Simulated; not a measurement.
# Nb_Li (+1) in a 64-atom cell of LiNbF6 (R-3)

One charge state (+1) of a antisite in LiNbF6 (R-3), run in a cell of 64 host atoms with 1 Li taken out and 1 Nb put in.

Calculated with an electronic-structure code; plane-wave PAW DFT, PBEsol and r2SCAN; relaxation and single points of a defect supercell at fixed charge in a uniform background.

**1. Starting point**

The cell holds 64 atoms: 7 Li, 9 Nb and 48 F. Its edges and angles: a = 11.121 Å, b = 11.121 Å, c = 11.121 Å, α = 60.0°, β = 60.0°, γ = 60.0°. It derives from LiNbF6 (space group R-3). Nearest the centre at fractional (0.250, 0.250, 0.750): Nb9 at 0.00 Å, F11 at 2.03 Å, F15 at 2.03 Å, F12 at 2.03 Å, F13 at 2.03 Å, F14 at 2.03 Å, F16 at 2.03 Å, Nb58 at 3.93 Å. The cell carries charge +1.

Screening for the image-charge correction: ε∞ = 2.11, ε0 = 6.37, from a response run on this crystal (DFPT, PBEsol) at that run's own cell.

The cell's shortest repeat is 11.1 Å.

The total moment is held at 1 μB.

**2. Relaxing the atoms, PBEsol**

Each atom starts 0.05 Å or so off its site in a random direction: a symmetric start keeps its symmetry, and would miss off-centre moves and Jahn–Teller distortions. Forces are taken at one point at (¼, ¼, ¼). The cell holds 1 electron fewer than the neutral one, with a uniform background that keeps it neutral on the whole. The electron count is odd, so at least one spin is unpaired; this run locks the moment at 1 μB.

qp1_M1.relax/input.yaml

```yaml
crystal:
  lattice:
    - [5.55828316, 3.20907631, 9.08242326]
    - [-5.55828316, 3.20907631, 9.08242326]
    - [0.0, -6.41815253, 9.08242329]
  atoms:
    - { symbol: Li, position: [0.25, 0.25, 0.25] }
    - { symbol: Nb, position: [0.0, 0.0, 0.0] }
    - { symbol: F, position: [0.12096965, 0.38015616, 0.3779707] }
    - { symbol: F, position: [0.38015616, 0.3779707, 0.12096965] }
    - { symbol: F, position: [0.3779707, 0.12096965, 0.38015616] }
    - { symbol: F, position: [0.37903035, 0.11984384, 0.1220293] }
    - { symbol: F, position: [0.11984384, 0.1220293, 0.37903035] }
    - { symbol: F, position: [0.1220293, 0.37903035, 0.11984384] }
    - { symbol: Nb, position: [0.25, 0.25, 0.75] }
    - { symbol: Nb, position: [0.0, 0.0, 0.5] }
    - { symbol: F, position: [0.12096965, 0.38015616, 0.8779707] }
    - { symbol: F, position: [0.38015616, 0.3779707, 0.62096965] }
    - { symbol: F, position: [0.3779707, 0.12096965, 0.88015616] }
    - { symbol: F, position: [0.37903035, 0.11984384, 0.6220293] }
    - { symbol: F, position: [0.11984384, 0.1220293, 0.87903035] }
    - { symbol: F, position: [0.1220293, 0.37903035, 0.61984384] }
    - { symbol: Li, position: [0.25, 0.75, 0.25] }
    - { symbol: Nb, position: [0.0, 0.5, 0.0] }
    - { symbol: F, position: [0.12096965, 0.88015616, 0.3779707] }
    - { symbol: F, position: [0.38015616, 0.8779707, 0.12096965] }
    - { symbol: F, position: [0.3779707, 0.62096965, 0.38015616] }
    - { symbol: F, position: [0.37903035, 0.61984384, 0.1220293] }
    - { symbol: F, position: [0.11984384, 0.6220293, 0.37903035] }
    - { symbol: F, position: [0.1220293, 0.87903035, 0.11984384] }
    - { symbol: Li, position: [0.25, 0.75, 0.75] }
    - { symbol: Nb, position: [0.0, 0.5, 0.5] }
    - { symbol: F, position: [0.12096965, 0.88015616, 0.8779707] }
    - { symbol: F, position: [0.38015616, 0.8779707, 0.62096965] }
    - { symbol: F, position: [0.3779707, 0.62096965, 0.88015616] }
    - { symbol: F, position: [0.37903035, 0.61984384, 0.6220293] }
    - { symbol: F, position: [0.11984384, 0.6220293, 0.87903035] }
    - { symbol: F, position: [0.1220293, 0.87903035, 0.61984384] }
    - { symbol: Li, position: [0.75, 0.25, 0.25] }
    - { symbol: Nb, position: [0.5, 0.0, 0.0] }
    - { symbol: F, position: [0.62096965, 0.38015616, 0.3779707] }
    - { symbol: F, position: [0.88015616, 0.3779707, 0.12096965] }
    - { symbol: F, position: [0.8779707, 0.12096965, 0.38015616] }
    - { symbol: F, position: [0.87903035, 0.11984384, 0.1220293] }
    - { symbol: F, position: [0.61984384, 0.1220293, 0.37903035] }
    - { symbol: F, position: [0.6220293, 0.37903035, 0.11984384] }
    - { symbol: Li, position: [0.75, 0.25, 0.75] }
    - { symbol: Nb, position: [0.5, 0.0, 0.5] }
    - { symbol: F, position: [0.62096965, 0.38015616, 0.8779707] }
    - { symbol: F, position: [0.88015616, 0.3779707, 0.62096965] }
    - { symbol: F, position: [0.8779707, 0.12096965, 0.88015616] }
    - { symbol: F, position: [0.87903035, 0.11984384, 0.6220293] }
    - { symbol: F, position: [0.61984384, 0.1220293, 0.87903035] }
    - { symbol: F, position: [0.6220293, 0.37903035, 0.61984384] }
    - { symbol: Li, position: [0.75, 0.75, 0.25] }
    - { symbol: Nb, position: [0.5, 0.5, 0.0] }
    - { symbol: F, position: [0.62096965, 0.88015616, 0.3779707] }
    - { symbol: F, position: [0.88015616, 0.8779707, 0.12096965] }
    - { symbol: F, position: [0.8779707, 0.62096965, 0.38015616] }
    - { symbol: F, position: [0.87903035, 0.61984384, 0.1220293] }
    - { symbol: F, position: [0.61984384, 0.6220293, 0.37903035] }
    - { symbol: F, position: [0.6220293, 0.87903035, 0.11984384] }
    - { symbol: Li, position: [0.75, 0.75, 0.75] }
    - { symbol: Nb, position: [0.5, 0.5, 0.5] }
    - { symbol: F, position: [0.62096965, 0.88015616, 0.8779707] }
    - { symbol: F, position: [0.88015616, 0.8779707, 0.62096965] }
    - { symbol: F, position: [0.8779707, 0.62096965, 0.88015616] }
    - { symbol: F, position: [0.87903035, 0.61984384, 0.6220293] }
    - { symbol: F, position: [0.61984384, 0.6220293, 0.87903035] }
    - { symbol: F, position: [0.6220293, 0.87903035, 0.61984384] }
  host:
    repeats: [2, 2, 2]
    atoms:
      - { symbol: Li, position: [0.5, 0.5, 0.5] }
      - { symbol: Nb, position: [0.0, 0.0, 0.0] }
      # ... 6 more atoms of the perfect host
total_charge: 1
basis:
  ecutwfc: 420
  xc_grid: 2
hamiltonian:
  xc: pbesol
kpoints:
  mp_grid: { grid: [1, 1, 1], shift: [0.25, 0.25, 0.25] }
magnetization:
  spin_polarized: true
  initial_magnetization: 1
  spin_locking: { lock_magnetization: hard }
scf:
  occupations: { method: fixed }
  max_iter: 100
output:
  forces: true
  charged_corrections:
    epsilon: 2.11
    static_epsilon: 6.37
    defect_position: [0.25, 0.25, 0.75]
relax:
  f_tol: 0.02
  max_steps: 80
  random_displacement: { amplitude: 0.05, seed: 7014 }
checkpoint:
  write: "../qp1_M1.relax.run"
  compress: false
  write_wavefunctions: true
  write_every: 100000
```

On the command line:

```sh
$ dft run input.yaml --threads 4 --pin off --max-ram 7536MiB --backend cpu --events-out ev --progress --plain --runs-dir out
```

Numbers of over 12 decimals in the logs are rounded to 6 here.

The log of the run:

```text
[... repeated set-up lines and file paths are left out, and long positions are rounded to six places ...]
Engine: dft, aarch64-unknown-linux-gnu
Pseudopotentials: kind: paw
Pseudopotential: Li, paw, valence charge 3, recommended cutoff 420 eV (normal), Li.paw
Pseudopotential: Nb, paw, valence charge 13, recommended cutoff 420 eV (normal), Nb.paw
Pseudopotential: F, paw, valence charge 7, recommended cutoff 420 eV (normal), F.paw
Functional definition: PBEsol
  exchange = pbesol_x
  correlation = pbesol_c
Crystal: 64 atoms, lattice volume = 972.017 Å³
Basis set: ecut = 420 eV, 18907 PW (Γ), exchange–correlation on 150×150×150 points (8 copies of the dense FFT grid, shifted against one another)
Bands: 301, of which v1, the nominal top of the filled ones, is band 237 counted from 1 (236 counted from 0)
Symmetry: 1 space group operations
k-points: 1
Non-local potential: Li, projectors of the file, l = 0: 3, l = 1: 2, l = 2: 1
Non-local potential: Nb, projectors of the file, l = 0: 3, l = 1: 2, l = 2: 2, l = 3: 1
Non-local potential: F, projectors of the file, l = 0: 2, l = 1: 2, l = 2: 1
PAW form: soft (Blöchl's): semilocal exchange-correlation on the pseudo side does not see the compensation charge
PAW frozen core: Nb, regenerated for the run's functional, and the local potential with it (the file was generated under x = pbe(κ = 0.804, μ = 0.219515), c = pbe(β = 0.066725))
PAW frozen core: F, regenerated for the run's functional, and the local potential with it (the file was generated under x = pbe(κ = 0.804, μ = 0.219515), c = pbe(β = 0.066725))
PAW one-centre angular grid: Li, 110 points (default); XC on 64 Gauss nodes
PAW one-centre angular grid: Nb, 590 points (default); XC on 64 Gauss nodes
PAW one-centre angular grid: F, 110 points (default); XC on 64 Gauss nodes
Initial density: superposition of atomic densities (chi_scale 0.1, normalization cell, long waves kept (reshape's long-wave potential 0.63 eV rms))
Starting moments: Σ|m| = 1 μB on 64 of 64 sites
Initial wavefunctions: pseudopotential atomic-orbital guess
Functional: x = pbesol(κ = 0.804, μ = 0.123457), c = pbesol(β = 0.046)
SCF iter   1: F=—  HF=-80374.228445 eV  |F-HF|=—  |Δ(HF+E_count)|=         —  Δρ=3.39e-2 (↑3.39e-2 ↓2.97e-2)  dr2=4.58e1  dr2_m=3.61e-1  M=1.000 μB ∫|m|=1.082 μB  β_m=0.30  ethr=3.10e-3  ⟨swp⟩=4.0  Hψ=1814  notcnv=0  defer=98
preconditioner: auto → Resta (q_TF=auto, 2.420 Å⁻¹)  ε∞=3.8  [insulator: Δε(μ)=0.033 eV  Ē_g=13.933 eV  n_scr=258 (ndim 8)  ℏωp=23.4 eV  f_vac=0.205  ε∞_Penn≈3.8]
spin=Collinear: Resta preconditioning applied to the charge; magnetization (m = ρ↑ − ρ↓) channel mixes plain (no charge-response kernel on spin).
SCF iter   2: F=—  HF=-80367.403556 eV  |F-HF|=—  |Δ(HF+E_count)|=    6.82e0  Δρ=1.91e-2 (↑1.91e-2 ↓1.79e-2)  dr2=1.08e1  dr2_m=1.46e-1  M=1.000 μB ∫|m|=1.072 μB  β_m=0.38  ethr=3.10e-3  ⟨swp⟩=3.0  Hψ=1106  notcnv=0  defer=117
SCF iter   3: F=—  HF=-80366.497229 eV  |F-HF|=—  |Δ(HF+E_count)|=   9.06e-1  Δρ=1.12e-2 (↑1.12e-2 ↓1.12e-2)  dr2=4.08e0  dr2_m=2.26e-2  M=1.000 μB ∫|m|=1.143 μB  β_m=0.40  ethr=2.28e-3  ⟨swp⟩=2.0  Hψ=1102  notcnv=0  defer=118
SCF iter   4: F=—  HF=-80366.106738 eV  |F-HF|=—  |Δ(HF+E_count)|=   3.90e-1  Δρ=8.04e-3 (↑8.04e-3 ↓7.43e-3)  dr2=1.78e0  dr2_m=1.74e-2  M=1.000 μB ∫|m|=1.159 μB  β_m=0.58  ethr=8.62e-4  ⟨swp⟩=2.0  Hψ=644  notcnv=0  defer=121
SCF iter   5: F=—  HF=-80366.569936 eV  |F-HF|=—  |Δ(HF+E_count)|=   4.63e-1  Δρ=8.96e-3 (↑8.96e-3 ↓7.98e-3)  dr2=3.83e0  dr2_m=1.50e-2  M=1.000 μB ∫|m|=1.252 μB  β_m=0.46  ethr=3.76e-4  ⟨swp⟩=3.5  Hψ=956  notcnv=0  defer=125
SCF iter   6: F=—  HF=-80366.287482 eV  |F-HF|=—  |Δ(HF+E_count)|=   2.82e-1  Δρ=7.68e-3 (↑7.68e-3 ↓6.87e-3)  dr2=1.16e0  dr2_m=1.50e-2  M=1.000 μB ∫|m|=1.276 μB  β_m=0.51  ethr=3.76e-4  ⟨swp⟩=2.0  Hψ=641  notcnv=0  defer=125
SCF iter   7: F=—  HF=-80366.224488 eV  |F-HF|=—  |Δ(HF+E_count)|=   6.30e-2  Δρ=4.32e-3 (↑4.32e-3 ↓4.23e-3)  dr2=7.56e-2  dr2_m=1.51e-1  M=1.000 μB ∫|m|=1.784 μB  β_m=0.74  ethr=2.45e-4  ⟨swp⟩=3.5  Hψ=950  notcnv=0  defer=124
SCF iter   8: F=—  HF=-80366.469974 eV  |F-HF|=—  |Δ(HF+E_count)|=   2.45e-1  Δρ=2.06e-3 (↑1.76e-3 ↓2.06e-3)  dr2=1.11e-1  dr2_m=2.29e-2  M=1.000 μB ∫|m|=1.861 μB  β_m=0.87  ethr=1.60e-5  ⟨swp⟩=4.5  Hψ=1585  notcnv=0  defer=125
SCF iter   9: F=—  HF=-80366.510994 eV  |F-HF|=—  |Δ(HF+E_count)|=   4.10e-2  Δρ=1.16e-3 (↑1.16e-3 ↓1.07e-3)  dr2=3.01e-2  dr2_m=2.26e-3  M=1.000 μB ∫|m|=1.904 μB  β_m=0.71  ethr=1.60e-5  ⟨swp⟩=3.0  Hψ=1103  notcnv=0  defer=125
SCF iter  10: F=—  HF=-80366.507799 eV  |F-HF|=—  |Δ(HF+E_count)|=   3.20e-3  Δρ=4.67e-4 (↑4.67e-4 ↓3.65e-4)  dr2=4.81e-3  dr2_m=3.16e-4  M=1.000 μB ∫|m|=1.901 μB  β_m=0.80  ethr=6.36e-6  ⟨swp⟩=3.5  Hψ=952  notcnv=0  defer=125
SCF iter  11: F=—  HF=-80366.510464 eV  |F-HF|=—  |Δ(HF+E_count)|=   2.67e-3  Δρ=2.12e-4 (↑2.12e-4 ↓1.44e-4)  dr2=9.72e-4  dr2_m=1.24e-4  M=1.000 μB ∫|m|=1.903 μB  β_m=0.86  ethr=1.02e-6  ⟨swp⟩=2.0  Hψ=1063  notcnv=0  defer=125
SCF iter  12: F=—  HF=-80366.511452 eV  |F-HF|=—  |Δ(HF+E_count)|=   9.88e-4  Δρ=1.51e-4 (↑1.51e-4 ↓1.37e-4)  dr2=4.06e-4  dr2_m=7.23e-5  M=1.000 μB ∫|m|=1.912 μB  β_m=0.77  ethr=2.05e-7  ⟨swp⟩=3.0  Hψ=948  notcnv=0  defer=125
SCF iter  13: F=—  HF=-80366.511520 eV  |F-HF|=—  |Δ(HF+E_count)|=   6.83e-5  Δρ=1.18e-4 (↑1.18e-4 ↓8.24e-5)  dr2=8.19e-5  dr2_m=7.03e-5  M=1.000 μB ∫|m|=1.915 μB  β_m=0.89  ethr=8.58e-8  ⟨swp⟩=2.5  Hψ=944  notcnv=0  defer=125
SCF iter  14: F=—  HF=-80366.511750 eV  |F-HF|=—  |Δ(HF+E_count)|=   2.29e-4  Δρ=9.84e-5 (↑9.84e-5 ↓8.98e-5)  dr2=4.08e-5  dr2_m=6.81e-5  M=1.000 μB ∫|m|=1.922 μB  β_m=0.94  ethr=1.73e-8  ⟨swp⟩=3.0  Hψ=1344  notcnv=0  defer=125
SCF iter  15: F=—  HF=-80366.511919 eV  |F-HF|=—  |Δ(HF+E_count)|=   1.69e-4  Δρ=9.33e-5 (↑8.64e-5 ↓9.33e-5)  dr2=1.92e-5  dr2_m=6.57e-5  M=1.000 μB ∫|m|=1.927 μB  β_m=0.97  ethr=8.62e-9  ⟨swp⟩=4.0  Hψ=1582  notcnv=0  defer=125
SCF iter  16: F=—  HF=-80366.512144 eV  |F-HF|=—  |Δ(HF+E_count)|=   2.25e-4  Δρ=9.88e-5 (↑9.88e-5 ↓7.85e-5)  dr2=1.95e-5  dr2_m=6.70e-5  M=1.000 μB ∫|m|=1.935 μB  β_m=0.39  ethr=2.11e-9  ⟨swp⟩=4.5  Hψ=2016  notcnv=0
SCF iter  17: F=—  HF=-80366.512404 eV  |F-HF|=—  |Δ(HF+E_count)|=   2.60e-4  Δρ=9.03e-5 (↑9.03e-5 ↓8.05e-5)  dr2=3.41e-6  dr2_m=6.44e-5  M=1.000 μB ∫|m|=1.943 μB  β_m=0.99  ethr=2.11e-9  ⟨swp⟩=2.0  Hψ=2033  notcnv=0
SCF iter  18: F=—  HF=-80366.512459 eV  |F-HF|=—  |Δ(HF+E_count)|=   5.51e-5  Δρ=9.06e-5 (↑9.06e-5 ↓7.96e-5)  dr2=3.03e-6  dr2_m=6.38e-5  M=1.000 μB ∫|m|=1.945 μB  β_m=0.12  ethr=7.21e-10  ⟨swp⟩=4.0  Hψ=1543  notcnv=0
[...]
SCF iter   5: F=—  HF=-80368.932396 eV  |F-HF|=—  |Δ(HF+E_count)|=   1.50e-3  Δρ=1.26e-5 (↑1.26e-5 ↓1.21e-5)  dr2=3.35e-6  dr2_m=6.49e-7  M=1.000 μB ∫|m|=2.273 μB  β_m=0.56  ethr=2.52e-9  ⟨swp⟩=2.0  Hψ=912  notcnv=0  defer=115
SCF iter   6: F=—  HF=-80368.932396 eV  |F-HF|=—  |Δ(HF+E_count)|=   6.50e-7  Δρ=8.64e-6 (↑7.53e-6 ↓8.64e-6)  dr2=2.17e-6  dr2_m=2.89e-7  M=1.000 μB ∫|m|=2.273 μB  β_m=0.53  ethr=7.09e-10  ⟨swp⟩=2.0  Hψ=950  notcnv=0  defer=115
SCF iter   7: F=—  HF=-80368.932396 eV  |F-HF|=—  |Δ(HF+E_count)|=   1.25e-7  Δρ=4.88e-6 (↑4.88e-6 ↓4.50e-6)  dr2=1.58e-7  dr2_m=1.42e-7  M=1.000 μB ∫|m|=2.272 μB  β_m=0.76  ethr=4.59e-10  ⟨swp⟩=2.0  Hψ=944  notcnv=0  defer=115
SCF iter   8: F=—  HF=-80368.932397 eV  |F-HF|=—  |Δ(HF+E_count)|=   4.05e-7  Δρ=4.20e-6 (↑4.20e-6 ↓4.00e-6)  dr2=3.49e-7  dr2_m=1.05e-7  M=1.000 μB ∫|m|=2.272 μB  β_m=0.76  ethr=2.11e-11  ⟨swp⟩=4.0  Hψ=1831  notcnv=0
iter 9 did not close the SCF: its close was put off for a magnetic moment that had not settled (scf_convergence_deferred on its scf_iter line)
SCF iter   9: F=-80368.932397 eV  HF=-80368.932397 eV  |F-HF|=3.34e-8  |Δ(HF+E_count)|=   2.24e-7  Δρ=3.57e-6 (↑3.57e-6 ↓3.07e-6)  dr2=7.79e-8  dr2_m=8.74e-8  M=1.000 μB ∫|m|=2.272 μB  β_m=0.88  ethr=2.11e-11  ⟨swp⟩=2.0  Hψ=1918  notcnv=0
SCF iter  10: F=—  HF=-80368.932397 eV  |F-HF|=—  |Δ(HF+E_count)|=   2.65e-7  Δρ=3.49e-6 (↑3.49e-6 ↓3.22e-6)  dr2=1.59e-7  dr2_m=7.50e-8  M=1.000 μB ∫|m|=2.272 μB  β_m=0.94  ethr=1.65e-11  ⟨swp⟩=3.0  Hψ=1350  notcnv=0  defer=115
SCF iter  11: F=—  HF=-80368.932398 eV  |F-HF|=—  |Δ(HF+E_count)|=   4.00e-7  Δρ=3.69e-6 (↑3.69e-6 ↓2.76e-6)  dr2=2.51e-7  dr2_m=6.40e-8  M=1.000 μB ∫|m|=2.272 μB  β_m=0.97  ethr=1.65e-11  ⟨swp⟩=3.0  Hψ=1416  notcnv=0  defer=115
SCF iter  12: F=—  HF=-80368.932398 eV  |F-HF|=—  |Δ(HF+E_count)|=   7.66e-7  Δρ=7.10e-6 (↑7.10e-6 ↓6.28e-6)  dr2=3.98e-6  dr2_m=1.17e-7  M=1.000 μB ∫|m|=2.273 μB  β_m=0.63  ethr=1.65e-11  ⟨swp⟩=4.0  Hψ=1419  notcnv=0  defer=115  recentre
SCF iter  13: F=—  HF=-80368.932399 eV  |F-HF|=—  |Δ(HF+E_count)|=   2.28e-7  Δρ=1.97e-6 (↑1.97e-6 ↓1.57e-6)  dr2=1.72e-7  dr2_m=7.59e-9  M=1.000 μB ∫|m|=2.272 μB  β_m=0.58  ethr=1.65e-11  ⟨swp⟩=4.0  Hψ=1418  notcnv=0  defer=115
iter 14 did not close the SCF: its close was put off for a magnetic moment that had not settled (scf_convergence_deferred on its scf_iter line)
SCF iter  14: F=-80368.932399 eV  HF=-80368.932399 eV  |F-HF|=1.37e-9  |Δ(HF+E_count)|=   6.78e-8  Δρ=9.36e-7 (↑9.36e-7 ↓8.00e-7)  dr2=2.61e-8  dr2_m=2.09e-9  M=1.000 μB ∫|m|=2.272 μB  β_m=0.68  ethr=1.65e-11  ⟨swp⟩=4.0  Hψ=1946  notcnv=0
SCF iter  15: F=-80368.932399 eV  HF=-80368.932399 eV  |F-HF|=3.16e-9  |Δ(HF+E_count)|=   1.77e-8  Δρ=5.03e-7 (↑5.03e-7 ↓5.02e-7)  dr2=1.25e-8  dr2_m=6.54e-10  M=1.000 μB ∫|m|=2.272 μB  ethr=5.53e-12  ⟨swp⟩=1.0  Hψ=1992  notcnv=0
SCF 5 converged in 15 iterations: F = -80368.932399 eV  dr2 = 1.25e-8
relax step   5: F+E_penalty+E_count = -80368.93239876 eV  Δ(F+E_penalty+E_count) = -1.268e-3 eV  max|allowed force component| = 1.830e-2 eV/Å  Δτ_max = 0.0074 Å  (15 SCF iters, accepted)
NSCF: frozen V_eff on 1 k-points
the band table was solved once a step of the walk had ended and its energy, with any forces and stress, was formed, with the checks that follow a solve (2476 applications of the Hamiltonian). They found nothing against the state; [...]
SCF converged after 15 iterations
Stability checked in part: among states of this total moment the steps that led to this state did not find it unstable. No probe was made; neither looks for a lower state of another moment (fixed_total_moment; see scf.lower_state_search)
Magnetization: 1.0000 μB (237.0000 up, 236.0000 down)
Absolute magnetization: 2.3537 μB (∫|ρ↑−ρ↓|, with the PAW one-centre terms)
Spin contamination: 1.0026 ħ² per cell (⟨S²⟩ above its minimum at these occupations)
Per-site moments (μB) at R_I (Å): [(-3.086099534677207e-6, 0.835582), (-0.025629, 0.772635), (0.00700568, 0.782531), [... 61 left out ...]
Free energy (F): -80368.932399 eV
Harris-Foulkes:  -80368.932399 eV  (|F-HF|=3.16e-9)
Internal energy: -80368.932399 eV  (E = F + TS)
E sigma→0 (E₀):  -80368.932399 eV
Fermi energy:    4.230684 (↑ 4.017894, ↓ 4.230684) eV
--- Per-component energies (eV) ---
  E_band       = -5787.219100
  E_kinetic    = 13545.373467
  E_local      = -49807.972416  (includes V_loc(G=0)·N_el)
  E_nonlocal   = 4349.986301
  E_hartree    = 18576.069410
  E_xc         = -5386.925042
  E_vxc        = -6831.936809  (∫ρ·V_xc dr)
  E_paw        = -36572.708695  (= ΣΔE_a)
  E_vpaw       = -4194.906652  (= ΣTr[D̂ρ^β])
  E_aug_tail   = 0.098114  (compensation charges beyond the density's cutoff)
  E_ewald      = -25076.589165
  E_core_change = 3.735627  (= ΣΔE_core)
  E_smearing   = -0.000000  (= −TS)
  E_closure    = 0.000000  (closes the sum)
  E_deformation_potential = 9.989922  (in the stress; not in F)
  Σ components = -80368.932399   (vs F -80368.932399, Δ=0.00e0)
--- Forces (eV/Å), atoms counted from 1 ---
  atom   1  Li     0.00020442     0.00079846     0.00066820
  atom   2  Nb     0.00048224     0.00140617     0.00087588
  [... 6 atoms left out ...]
  atom   9  Nb     0.00266005     0.00000701     0.00416978
  [... 1 atom left out ...]
  atom  11  F     -0.00168617     0.00220914     0.00077459
  atom  12  F     -0.00102345     0.00416634     0.00334522
  atom  13  F      0.00637177    -0.00496650     0.00803357
  atom  14  F      0.00355078    -0.00235936    -0.00091611
  atom  15  F     -0.00264312    -0.00537504    -0.00402761
  atom  16  F     -0.00630373     0.00677586    -0.00801967
  [... 1 atom left out ...]
  atom  18  Nb    -0.01239937    -0.01094828     0.01496709
  [... 15 atoms left out ...]
  atom  34  Nb    -0.01829989     0.00842781    -0.01341099
  [... 23 atoms left out ...]
  atom  58  Nb    -0.00039095    -0.00142225     0.00223300
  [... 6 atoms left out ...]
  max |Σ_I F_I| component: 4.50e-6 eV/Å
--- Charged-cell corrections in eV (Makov–Payne, q = +1.000 e, ε = 6.370) ---
  F (periodic)     = -80368.932399  (uncorrected; the corrections below are reported, never added to it)
  E_corr1          = +0.329557  (monopole, q²α_M/2εL)
  F Makov-Payne    = -80368.602842  (F + E_corr1; no measured alignment; for a localised charge, not one spread in a band: unchecked)
  no potential alignment in this run, which stands beside a crystal: run the host's input off dft write-host-input, and read the two finished runs by dft place-levels (neither reads a slab, a wire or a sheet, whose cell leaves a vacuum)
--- Band table (eV) ---
  k-point 0 ↑: bands = ["-54.0684", "-54.0680", "-53.9598", "-53.9572", [... 293 left out ...] "11.7756", "11.7821", "12.7441", "12.7468"]
  k-point 0 ↓: bands = ["-53.9922", "-53.9914", "-53.9895", "-53.9892", [... 293 left out ...] "11.7794", "11.8001", "12.7631", "12.7802"]
--- Relaxed structure (5 steps of the walk, 5 accepted, 0 SCFs on fresh bases) ---
  F+E_penalty+E_count = -80368.93239876 eV   max|allowed force component| = 1.830e-2 eV/Å
  atoms:
    - { symbol: Li, position: [0.249479, 0.250497, 0.249931] }
    - { symbol: Nb, position: [-0.007170, -0.007039, 0.007294] }
    [... 6 atoms left out ...]
    - { symbol: Nb, position: [0.249557, 0.250357, 0.749959] }
    [... 1 atom left out ...]
    - { symbol: F, position: [0.119635, 0.380987, 0.877645] }
    - { symbol: F, position: [0.379165, 0.377273, 0.621866] }
    - { symbol: F, position: [0.375941, 0.122227, 0.880003] }
    - { symbol: F, position: [0.379502, 0.120170, 0.621857] }
    - { symbol: F, position: [0.120336, 0.123086, 0.878152] }
    - { symbol: F, position: [0.122964, 0.378352, 0.620161] }
    [... 1 atom left out ...]
    - { symbol: Nb, position: [-0.007627, 0.507325, 0.007302] }
    [... 15 atoms left out ...]
    - { symbol: Nb, position: [0.506769, -0.007112, 0.006890] }
    [... 23 atoms left out ...]
    - { symbol: Nb, position: [0.506516, 0.507526, 0.492719] }
    [... 6 atoms left out ...]
```

The job ended after 9.4 min (4 threads of Arm Neoverse V1, shared host; peak memory 3.2 GiB).

[end of part 1 of 2]

[Logs are printed without paths, hosts, clocks, repeated set-up lines and the standing remarks that a program may print on its own settings, such as how far it seeks lower states.]

[Hosts, paths, dates, database ids (printed as entryN), source tags and the programs' standing remarks are cut or masked in the printed files.]

[A defect's name tells the site on which it was built; relaxed atoms can leave that site.]

[For some hosts the program warned that the k-mesh of the response run may be too coarse for force constants and the static dielectric constant; such warnings are not shown here.]
